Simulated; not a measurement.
# FeGe: which magnetic order is lowest, part 2 of 2

Aim: find out whether FeGe carries moments, and which collinear order costs least.

Plane-wave spin-polarised DFT; first run at PBEsol; each input names its own settings.

So far, largest site moment (μB): step 2 (order 1, typed as ferro ++++) 1.75.

### 3. Run 2 (antiferro +−+−)

Level of this step: PBEsol; plane-wave spin-polarised DFT, collinear, default PAW files, self-consistent single point.

Opposed moments come next; the k mesh has the same density, so that energies compare.

input.yaml reads:

```yaml
crystal:
  lattice:
    - [5.8235100157, -1.9831577966, 0.0]
    - [5.8235100157, 1.9831577966, 0.0]
    - [-1.1951642388, 0.0, 4.746852323]
  atoms:
    - { symbol: Fe, position: [0.0, 0.0, 0.0], spin: 2.8 }
    - { symbol: Fe, position: [0.0, 0.0, 0.5], spin: -2.8 }
    - { symbol: Fe, position: [0.794095, 0.794095, 0.6356799], spin: 2.8 }
    - { symbol: Fe, position: [0.205905, 0.205905, 0.3643201], spin: -2.8 }
    - { symbol: Ge, position: [0.18771449, 0.18771449, 0.84894649] }
    - { symbol: Ge, position: [0.81228551, 0.81228551, 0.15105351] }
    - { symbol: Ge, position: [0.4312626, 0.4312626, 0.70739062] }
    - { symbol: Ge, position: [0.5687374, 0.5687374, 0.29260938] }
magnetization:
  spin_polarized: true
kpoints:
  mp_grid: { grid: [10, 10, 8] }
hamiltonian:
  xc: pbesol
scf:
  occupations: { method: fermi_dirac, width: 0.1 }
  lower_state_search: "off"
checkpoint:
  write: ground.run
  compress: false
  write_wavefunctions: false
  write_every: 100000
```

The run is started by

```sh
$ dft run input.yaml --threads 4 --pin off --max-ram 15360MiB --backend cpu --events-out ev --progress --plain --runs-dir out
```

Numbers of over 12 decimals in the logs are rounded to 6 here.

What it wrote:

```text
Engine: dft, aarch64-unknown-linux-gnu
Pseudopotentials: kind: paw
Pseudopotential: Fe, paw, valence charge 16, recommended cutoff 420 eV (normal), Fe.paw
Pseudopotential: Ge, paw, valence charge 14, recommended cutoff 420 eV (normal), Ge.paw
Functional definition: PBEsol
  exchange = pbesol_x
  correlation = pbesol_c
Crystal: 8 atoms, lattice volume = 109.642 Å³
Basis set: ecut = 420 eV, 2169 PW (Γ)
Bands: 79, of which v1, the nominal top of the filled ones, is band 60 counted from 1 (59 counted from 0)
Symmetry: 2 space group operations
Space group: Cm (ITA 8), of the structure as read, at distance tolerance 4.8e-5 Å
Magnetic group: BNS 8.32 (UNI 39), of the structure as read, at distance tolerance 4.8e-5 Å
k-points: 227 of 800 (time reversal used)
Non-local potential: Fe, projectors of the file, l = 0: 3, l = 1: 2, l = 2: 3, l = 3: 1
Non-local potential: Ge, projectors of the file, l = 0: 2, l = 1: 2, l = 2: 3, l = 3: 1
PAW form: soft (Blöchl's): semilocal exchange-correlation on the pseudo side does not see the compensation charge
PAW frozen core: Fe, regenerated for the run's functional, and the local potential with it (the file was generated under x = pbe(κ = 0.804, μ = 0.219515), c = pbe(β = 0.066725))
PAW frozen core: Ge, regenerated for the run's functional, and the local potential with it (the file was generated under x = pbe(κ = 0.804, μ = 0.219515), c = pbe(β = 0.066725))
PAW one-centre angular grid: Fe, 590 points (default); XC on 64 Gauss nodes
PAW one-centre angular grid: Ge, 590 points (default); XC on 64 Gauss nodes
Initial density: superposition of atomic densities (chi_scale 0.1, normalization cell)
Starting moments: Σ|m| = 11.2 μB on 4 of 8 sites
Starting magnetic order: compensated ferrimagnet; no operation exchanges its spin sublattices
Initial wavefunctions: pseudopotential atomic-orbital guess
Functional: x = pbesol(κ = 0.804, μ = 0.123457), c = pbesol(β = 0.046)
SCF iter   1: F=—  HF=-34811.955913 eV  |F-HF|=—  |Δ(HF+E_count)|=         —  Δρ=8.56e-2 (↑8.56e-2 ↓8.01e-2)  dr2=1.74e1  dr2_m=4.96e0  M=0.113 μB ∫|m|=7.166 μB  β_m=0.30  ethr=3.10e-3  ⟨swp⟩=4.9  Hψ=111143  notcnv=0  defer=1802
preconditioner: auto → Kerker (q_TF=auto, 2.770 Å⁻¹)  [metal: Δε(μ)=0.002 eV  Ē_g=17.078 eV  σ=0.100 eV  W_gap=0.00  n_scr=36 (ndim 8)  ℏωp=33.3 eV  f_vac=0.000  D(μ)=7.88/eV (n_scr^D=84)]
spin=Collinear: Kerker preconditioning applied to the charge; magnetization (m = ρ↑ − ρ↓) channel mixes plain (no charge-response kernel on spin).
SCF iter   2: F=—  HF=-34811.255715 eV  |F-HF|=—  |Δ(HF+E_count)|=   7.00e-1  Δρ=8.38e-2 (↑8.23e-2 ↓8.38e-2)  dr2=2.09e1  dr2_m=3.04e0  M=0.115 μB ∫|m|=7.121 μB  β_m=0.30  ethr=3.10e-3  ⟨swp⟩=2.9  Hψ=56849  notcnv=0  defer=2634
[...]
SCF iter   6: F=—  HF=-34810.087705 eV  |F-HF|=—  |Δ(HF+E_count)|=   3.68e-2  Δρ=1.26e-2 (↑1.16e-2 ↓1.26e-2)  dr2=5.57e-1  dr2_m=4.53e-2  M=0.059 μB ∫|m|=6.435 μB  β_m=0.30  ethr=1.62e-3  ⟨swp⟩=2.0  Hψ=39343  notcnv=0  defer=2322
SCF iter   7: F=—  HF=-34810.102206 eV  |F-HF|=—  |Δ(HF+E_count)|=   1.45e-2  Δρ=1.60e-2 (↑1.60e-2 ↓1.32e-2)  dr2=6.23e-1  dr2_m=1.13e-1  M=0.111 μB ∫|m|=6.220 μB  β_m=0.30  ethr=4.64e-4  ⟨swp⟩=2.0  Hψ=39518  notcnv=0  defer=2324
SCF iter   8: F=—  HF=-34810.112895 eV  |F-HF|=—  |Δ(HF+E_count)|=   1.07e-2  Δρ=1.01e-2 (↑1.01e-2 ↓9.95e-3)  dr2=1.09e-1  dr2_m=8.06e-2  M=0.119 μB ∫|m|=6.063 μB  β_m=0.30  ethr=4.64e-4  ⟨swp⟩=2.0  Hψ=40839  notcnv=0  defer=2284
SCF iter   9: F=—  HF=-34810.130417 eV  |F-HF|=—  |Δ(HF+E_count)|=   1.75e-2  Δρ=1.10e-2 (↑1.10e-2 ↓8.65e-3)  dr2=2.92e-2  dr2_m=9.22e-2  M=0.173 μB ∫|m|=5.915 μB  β_m=0.30  ethr=9.12e-5  ⟨swp⟩=1.2  Hψ=36046  notcnv=0  defer=2257
Mixer restart at iter 9: flushing history
spin-set hold released at iteration 9 (site moments contracting): the magnetisation degrees of freedom join the quasi-Newton model from the next iteration; the mixer history was flushed
[...]
SCF iter  75: F=—  HF=-34810.256579 eV  |F-HF|=—  |Δ(HF+E_count)|=   3.85e-4  Δρ=4.45e-3 (↑1.87e-3 ↓4.45e-3)  dr2=2.82e-2  dr2_m=6.43e-3  M=-0.493 μB ∫|m|=2.538 μB  β_m=0.17  ethr=1.12e-7  ⟨swp⟩=2.0  Hψ=51830  notcnv=0  defer=2246
SCF iter  76: F=—  HF=-34810.255846 eV  |F-HF|=—  |Δ(HF+E_count)|=   7.33e-4  Δρ=2.38e-3 (↑1.91e-3 ↓2.38e-3)  dr2=2.22e-3  dr2_m=4.25e-3  M=-0.537 μB ∫|m|=2.538 μB  β_m=0.55  ethr=1.12e-7  ⟨swp⟩=2.0  Hψ=62478  notcnv=0  defer=2246
SCF iter  77: F=—  HF=-34810.257328 eV  |F-HF|=—  |Δ(HF+E_count)|=   1.48e-3  Δρ=3.33e-3 (↑2.40e-3 ↓3.33e-3)  dr2=9.74e-3  dr2_m=6.63e-3  M=-0.647 μB ∫|m|=2.521 μB  β_m=0.43  ethr=1.12e-7  ⟨swp⟩=2.0  Hψ=59553  notcnv=0  defer=2246  recentre
SCF iter  78: F=—  HF=-34810.257415 eV  |F-HF|=—  |Δ(HF+E_count)|=   8.69e-5  Δρ=3.24e-3 (↑2.09e-3 ↓3.24e-3)  dr2=5.37e-3  dr2_m=6.47e-3  M=-0.670 μB ∫|m|=2.530 μB  β_m=1.00  ethr=1.12e-7  ⟨swp⟩=2.0  Hψ=42068  notcnv=0  defer=2246
SCF iter  79: F=—  HF=-34810.261336 eV  |F-HF|=—  |Δ(HF+E_count)|=   3.92e-3  Δρ=5.25e-3 (↑3.66e-3 ↓5.25e-3)  dr2=3.18e-2  dr2_m=1.45e-2  M=-0.873 μB ∫|m|=2.578 μB  β_m=0.31  ethr=1.12e-7  ⟨swp⟩=2.3  Hψ=62844  notcnv=0  defer=2246  recentre
SCF iter  80: F=—  HF=-34810.259342 eV  |F-HF|=—  |Δ(HF+E_count)|=   1.99e-3  Δρ=3.41e-3 (↑3.15e-3 ↓3.41e-3)  dr2=7.58e-3  dr2_m=9.36e-3  M=-0.785 μB ∫|m|=2.552 μB  β_m=1.00  ethr=1.12e-7  ⟨swp⟩=2.0  Hψ=62624  notcnv=0  defer=2244
SCF iter  81: F=—  HF=-34810.257431 eV  |F-HF|=—  |Δ(HF+E_count)|=   1.91e-3  Δρ=4.34e-3 (↑2.98e-3 ↓4.34e-3)  dr2=3.35e-2  dr2_m=7.47e-3  M=-0.587 μB ∫|m|=2.516 μB  β_m=1.00  ethr=1.12e-7  ⟨swp⟩=2.9  Hψ=66050  notcnv=0  defer=2245
SCF iter  82: F=—  HF=-34810.257976 eV  |F-HF|=—  |Δ(HF+E_count)|=   5.45e-4  Δρ=4.60e-3 (↑3.02e-3 ↓4.60e-3)  dr2=3.69e-2  dr2_m=8.15e-3  M=-0.606 μB ∫|m|=2.505 μB  β_m=0.30  ethr=1.12e-7  ⟨swp⟩=2.0  Hψ=40907  notcnv=0  defer=2245
SCF iter  83: F=—  HF=-34810.258911 eV  |F-HF|=—  |Δ(HF+E_count)|=   9.36e-4  Δρ=3.56e-3 (↑2.67e-3 ↓3.56e-3)  dr2=9.82e-3  dr2_m=8.05e-3  M=-0.740 μB ∫|m|=2.515 μB  ethr=1.12e-7  ⟨swp⟩=1.0  Hψ=100666  notcnv=0
Mixer restart at iter 83: flushing history
iteration 83: the SCF's residuals had fallen too slowly under its mixing. It goes on by minimising its free energy, and can end on another state than longer mixing would; under `scf.algorithm: density_mixing` no SCF does so, but by `scf.convergence.dm_fallback`
```

Wall time 12 min (4 threads of Arm Neoverse V2, shared host); peak memory 6 GiB.

Residual by cycle:

cycle, log10 residual and a bar from the least value:
```
        1        1.2 ##############################
        8       -1.0 ##############
       16       -2.3 #####
       23       -0.7 ################
       31       -1.4 ###########
       38       -0.9 ###############
       46       -2.0 #######
       53       -3.0 
       61       -2.5 ###
       68       -1.5 ###########
       76       -2.7 ##
       83       -2.0 #######
```

The run was cut off at its time limit.

After 83 cycles the residual stands at 0.0098.

### 4. Order 3, typed as antiferro ++−−

A self-consistent run from these starting moments shows which magnetic state they lead to.

Changes to input.yaml since step 3:

```diff
@@ -7,4 +7,4 @@
     - { symbol: Fe, position: [0.0, 0.0, 0.0], spin: 2.8 }
-    - { symbol: Fe, position: [0.0, 0.0, 0.5], spin: -2.8 }
-    - { symbol: Fe, position: [0.794095, 0.794095, 0.6356799], spin: 2.8 }
+    - { symbol: Fe, position: [0.0, 0.0, 0.5], spin: 2.8 }
+    - { symbol: Fe, position: [0.794095, 0.794095, 0.6356799], spin: -2.8 }
     - { symbol: Fe, position: [0.205905, 0.205905, 0.3643201], spin: -2.8 }
```

What it wrote:

```text
[...]
Crystal: 8 atoms, lattice volume = 109.642 Å³
Basis set: ecut = 420 eV, 2169 PW (Γ)
Bands: 79, of which v1, the nominal top of the filled ones, is band 60 counted from 1 (59 counted from 0)
Symmetry: 4 space group operations
[...]
k-points: 227 of 800
[...]
Starting moments: Σ|m| = 11.2 μB on 4 of 8 sites
[...]
Per-site moments (μB) at R_I (Å): [(0.946524, 1.009594), (1.300791, 0.999745), (-1.861755, 1.003475), (-1.861755, 1.003475), (0.011513, 0.999745), (0.011513, 0.999745), (-0.00309608, 1.010525), (-0.00309608, 1.010525)]
Free energy (F): -34810.712013 eV
[...]
Internal energy: -34810.538952 eV  (E = F + TS)
E sigma→0 (E₀):  -34810.625483 eV
Entropy (-TS):   -0.173061 eV (-21.633 meV/atom)
Fermi energy:    15.449267 eV
[...]
[key lines of the parts left out:]
SCF converged after 26 iterations
Magnetization: -1.4575 μB (59.2712 up, 60.7288 down)
```

The job ended after 99 s (4 threads; peak memory 2.4 GiB; 6.4 min of CPU time).

Site moment by atom:

```csv
atom,site moment (μB)
Fe1,0.95
Fe2,1.30
Fe3,-1.86
Fe4,-1.86
Ge5,0.01
Ge6,0.01
Ge7,0.00
Ge8,0.00
```

The run ends ferrimagnetic, with moments up to 1.86 μB, 7.52 meV an atom above the first run in free energy.

### 5. Start 4: antiferro q=(1/2,1/2,0) +−+−+−−+

Wavevectors q are in fractions of the reciprocal vectors of the first cell as typed.

This order needs a doubled cell of 16 atoms.

input.yaml reads:

```yaml
crystal:
  lattice:
    - [11.6470200314, -3.9663155932, 0.0]
    - [11.6470200314, 0.0, 0.0]
    - [-1.1951642388, 0.0, 4.746852323]
  atoms:
    - { symbol: Fe, position: [0.0, 0.0, 0.0], spin: 2.8 }
    - { symbol: Fe, position: [0.5, 0.0, 0.0], spin: -2.8 }
    - { symbol: Fe, position: [0.0, 0.0, 0.5], spin: 2.8 }
    - { symbol: Fe, position: [0.5, 0.0, 0.5], spin: -2.8 }
    - { symbol: Fe, position: [0.0, 0.794095, 0.6356799], spin: 2.8 }
    - { symbol: Fe, position: [0.5, 0.794095, 0.6356799], spin: -2.8 }
    - { symbol: Fe, position: [0.0, 0.205905, 0.3643201], spin: -2.8 }
    - { symbol: Fe, position: [0.5, 0.205905, 0.3643201], spin: 2.8 }
    - { symbol: Ge, position: [0.0, 0.18771449, 0.84894649] }
    - { symbol: Ge, position: [0.5, 0.18771449, 0.84894649] }
    - { symbol: Ge, position: [0.0, 0.81228551, 0.15105351] }
    - { symbol: Ge, position: [0.5, 0.81228551, 0.15105351] }
    - { symbol: Ge, position: [0.0, 0.4312626, 0.70739062] }
    - { symbol: Ge, position: [0.5, 0.4312626, 0.70739062] }
    - { symbol: Ge, position: [0.0, 0.5687374, 0.29260938] }
    - { symbol: Ge, position: [0.5, 0.5687374, 0.29260938] }
magnetization:
  spin_polarized: true
kpoints:
  mp_grid: { grid: [5, 10, 8] }
hamiltonian:
  xc: pbesol
scf:
  occupations: { method: fermi_dirac, width: 0.1 }
  lower_state_search: "off"
checkpoint:
  write: ground.run
  compress: false
  write_wavefunctions: false
  write_every: 100000
```

What it wrote:

```text
[...]
Crystal: 16 atoms, lattice volume = 219.284 Å³
Basis set: ecut = 420 eV, 4325 PW (Γ)
Bands: 158, of which v1, the nominal top of the filled ones, is band 120 counted from 1 (119 counted from 0)
Symmetry: 2 space group operations
[...]
k-points: 126 of 400 (time reversal used)
[...]
Starting moments: Σ|m| = 22.4 μB on 8 of 16 sites
[...]
Free energy (F): -69621.520958 eV
[...]
Internal energy: -69621.165601 eV  (E = F + TS)
E sigma→0 (E₀):  -69621.343280 eV
Entropy (-TS):   -0.355358 eV (-22.210 meV/atom)
Fermi energy:    15.468663 eV
[...]
[key lines of the parts left out:]
SCF converged after 28 iterations
Magnetization: 0.0000 μB (120.0000 up, 120.0000 down)
```

The job ended after 5 min (4 threads; peak memory 4.6 GiB; 20 min of CPU time).

The run ends antiferromagnetic, with moments up to 1.87 μB, 1.46 meV an atom above the first run in free energy.

### 6. Order 5, typed as antiferro q=(0,1/2,1/2) +−+−+−+−

The cell is doubled to 16 atoms to hold this order.

This run holds the same structure in another cell (a 12.304 → 6.152 Å, b 11.647 → 12.304 Å, c 4.895 → 6.920 Å, α 104.1 → 43.5°, β 103.4 → 57.3°, γ 18.8 → 37.6°).

input.yaml reads:

```yaml
crystal:
  lattice:
    - [5.8235100157, -1.9831577966, 0.0]
    - [11.6470200314, 3.9663155932, 0.0]
    - [4.6283457769, 1.9831577966, 4.746852323]
  atoms:
    - { symbol: Fe, position: [0.0, 0.0, 0.0], spin: 2.8 }
    - { symbol: Fe, position: [0.0, 0.5, 0.0], spin: -2.8 }
    - { symbol: Fe, position: [0.0, 0.75, 0.5], spin: 2.8 }
    - { symbol: Fe, position: [0.0, 0.25, 0.5], spin: -2.8 }
    - { symbol: Fe, position: [0.794095, 0.07920755, 0.6356799], spin: 2.8 }
    - { symbol: Fe, position: [0.794095, 0.57920755, 0.6356799], spin: -2.8 }
    - { symbol: Fe, position: [0.205905, 0.92079245, 0.3643201], spin: 2.8 }
    - { symbol: Fe, position: [0.205905, 0.42079245, 0.3643201], spin: -2.8 }
    - { symbol: Ge, position: [0.18771449, 0.669384, 0.84894649] }
    - { symbol: Ge, position: [0.18771449, 0.169384, 0.84894649] }
    - { symbol: Ge, position: [0.81228551, 0.330616, 0.15105351] }
    - { symbol: Ge, position: [0.81228551, 0.830616, 0.15105351] }
    - { symbol: Ge, position: [0.4312626, 0.86193599, 0.70739062] }
    - { symbol: Ge, position: [0.4312626, 0.36193599, 0.70739062] }
    - { symbol: Ge, position: [0.5687374, 0.13806401, 0.29260938] }
    - { symbol: Ge, position: [0.5687374, 0.63806401, 0.29260938] }
magnetization:
  spin_polarized: true
kpoints:
  mp_grid: { grid: [9, 6, 7] }
hamiltonian:
  xc: pbesol
scf:
  occupations: { method: fermi_dirac, width: 0.1 }
  lower_state_search: "off"
checkpoint:
  write: ground.run
  compress: false
  write_wavefunctions: false
  write_every: 100000
```

What it wrote:

```text
[...]
Crystal: 16 atoms, lattice volume = 219.284 Å³
Basis set: ecut = 420 eV, 4317 PW (Γ)
Bands: 158, of which v1, the nominal top of the filled ones, is band 120 counted from 1 (119 counted from 0)
Symmetry: 1 space group operations
[...]
k-points: 190 of 378 (time reversal used)
[...]
Starting moments: Σ|m| = 22.4 μB on 8 of 16 sites
[...]
Free energy (F): -69620.917540 eV
[...]
Internal energy: -69620.355265 eV  (E = F + TS)
E sigma→0 (E₀):  -69620.636403 eV
Entropy (-TS):   -0.562275 eV (-35.142 meV/atom)
Fermi energy:    15.471531 eV
[...]
[key lines of the parts left out:]
SCF converged after 39 iterations
Magnetization: 0.0000 μB (120.0000 up, 120.0000 down)
```

Elapsed: 9.9 min, on 4 threads; peak memory 6.4 GiB; 39 min of CPU time.

The run ends antiferromagnetic, with moments up to 1.55 μB, 39.2 meV an atom above the first run in free energy.

### 7. Order 6, typed as antiferro q=(0,1/2,0) +−−++−−+

This order needs a doubled cell of 16 atoms.

This run holds the same structure in another cell (c 6.920 → 4.895 Å, α 43.5 → 103.4°, β 57.3 → 103.4°).

input.yaml reads:

```yaml
crystal:
  lattice:
    - [5.8235100157, -1.9831577966, 0.0]
    - [11.6470200314, 3.9663155932, 0.0]
    - [-1.1951642388, 0.0, 4.746852323]
  atoms:
    - { symbol: Fe, position: [0.0, 0.0, 0.0], spin: 2.8 }
    - { symbol: Fe, position: [0.0, 0.5, 0.0], spin: -2.8 }
    - { symbol: Fe, position: [0.0, 0.0, 0.5], spin: -2.8 }
    - { symbol: Fe, position: [0.0, 0.5, 0.5], spin: 2.8 }
    - { symbol: Fe, position: [0.794095, 0.3970475, 0.6356799], spin: 2.8 }
    - { symbol: Fe, position: [0.794095, 0.8970475, 0.6356799], spin: -2.8 }
    - { symbol: Fe, position: [0.205905, 0.1029525, 0.3643201], spin: -2.8 }
    - { symbol: Fe, position: [0.205905, 0.6029525, 0.3643201], spin: 2.8 }
    - { symbol: Ge, position: [0.18771449, 0.093857245, 0.84894649] }
    - { symbol: Ge, position: [0.18771449, 0.593857245, 0.84894649] }
    - { symbol: Ge, position: [0.81228551, 0.406142755, 0.15105351] }
    - { symbol: Ge, position: [0.81228551, 0.906142755, 0.15105351] }
    - { symbol: Ge, position: [0.4312626, 0.2156313, 0.70739062] }
    - { symbol: Ge, position: [0.4312626, 0.7156313, 0.70739062] }
    - { symbol: Ge, position: [0.5687374, 0.2843687, 0.29260938] }
    - { symbol: Ge, position: [0.5687374, 0.7843687, 0.29260938] }
magnetization:
  spin_polarized: true
kpoints:
  mp_grid: { grid: [10, 5, 8] }
hamiltonian:
  xc: pbesol
scf:
  occupations: { method: fermi_dirac, width: 0.1 }
  lower_state_search: "off"
checkpoint:
  write: ground.run
  compress: false
  write_wavefunctions: false
  write_every: 100000
```

What it wrote:

```text
[...]
Crystal: 16 atoms, lattice volume = 219.284 Å³
Basis set: ecut = 420 eV, 4301 PW (Γ)
Bands: 158, of which v1, the nominal top of the filled ones, is band 120 counted from 1 (119 counted from 0)
Symmetry: 2 space group operations
[...]
k-points: 202 of 400
[...]
Starting moments: Σ|m| = 22.4 μB on 8 of 16 sites
[...]
Free energy (F): -69621.118762 eV
[...]
Internal energy: -69620.639458 eV  (E = F + TS)
E sigma→0 (E₀):  -69620.879110 eV
Entropy (-TS):   -0.479304 eV (-29.957 meV/atom)
Fermi energy:    15.456137 eV
[...]
[key lines of the parts left out:]
SCF converged after 34 iterations
Magnetization: 0.0000 μB (120.0000 up, 120.0000 down)
```

Wall time 4.7 min (4 threads); peak memory 6.7 GiB; 19 min of CPU time.

The run ends antiferromagnetic, with moments up to 1.59 μB; some typed moments turned over, 26.6 meV an atom above the first run in free energy.

### 8. Energies of the orders

Lowest of the starts tried; no proof of the ground state; «order kept» is no where a typed moment turned over or fell under 0.15 μB. Ranking, by row:

| typed order | final state | order kept | energy over the lowest (meV an atom) | energy (meV a magnetic atom) | largest moment (μB) | net moment (μB a cell) | atoms |
| --- | --- | --- | --- | --- | --- | --- | --- |
| ferro ++++ | ferromagnetic | yes | 0 | 0 | 1.748 | 5.744 | 8 |
| antiferro q=(1/2,1/2,0) +-+-+--+ | antiferromagnetic | yes | 1.461 | 2.923 | 1.866 | 0 | 16 |
| antiferro ++-- | ferrimagnetic | yes | 7.52 | 15.04 | 1.862 | -1.458 | 8 |
| antiferro q=(0,1/2,0) +--++--+ | antiferromagnetic | no | 26.6 | 53.2 | 1.589 | 0 | 16 |
| antiferro q=(0,1/2,1/2) +-+-+-+- | antiferromagnetic | yes | 39.17 | 78.35 | 1.552 | 0 | 16 |

### 9. What came out

```
lowest state found                : ferromagnetic (typed ferro ++++)
largest site moment in that state : 1.75 μB
net moment a cell in that state   : 5.74 μB
next state                        : antiferromagnetic, 2.92 meV a magnetic atom higher
```

What this shows: Of the runs that finished, the ferromagnetic state from the start «ferro ++++» lies lowest, with moments up to 1.75 μB, 2.9 meV a magnetic atom below the next, an antiferromagnetic state. 1 of 5 starts lost or turned typed moments, so their energies belong to the state reached, not the one typed. Not in the ranking, since the run did not finish: «antiferro +−+−». These are free energies at a smearing of 0.1 eV; extrapolated to zero width the step to the next state is 0.415 meV a magnetic atom.

Caveats: The k meshes of the cells are not all equivalent, which blurs small differences. Only free energies at a smearing of 0.1 eV are compared; with states at the Fermi level the differences shift at zero width. Only 5 distinct end states were reached, which is no proof of the ground state: further patterns and wavevectors are not in the ranking. The cell is a computed entry of a database, at its computed volume; whether it is the phase that this substance takes at low temperature was not checked, so the results belong to this structure alone. The program's own search for lower states was off in the run that this rests on.

[Logs and program files are shortened in this print: banners, set-up blocks, solver, clock and traceback lines can be left out without a mark of their own.]

[Logs are printed without paths, hosts, clocks, repeated set-up lines and the standing remarks that a program may print on its own settings, such as how far it seeks lower states.]

[Hosts, paths, dates, database ids (printed as entryN), source tags and the programs' standing remarks are cut or masked in the printed files.]

[Where a cell is said to come from a database of computed structures, the database is the Materials Project.]
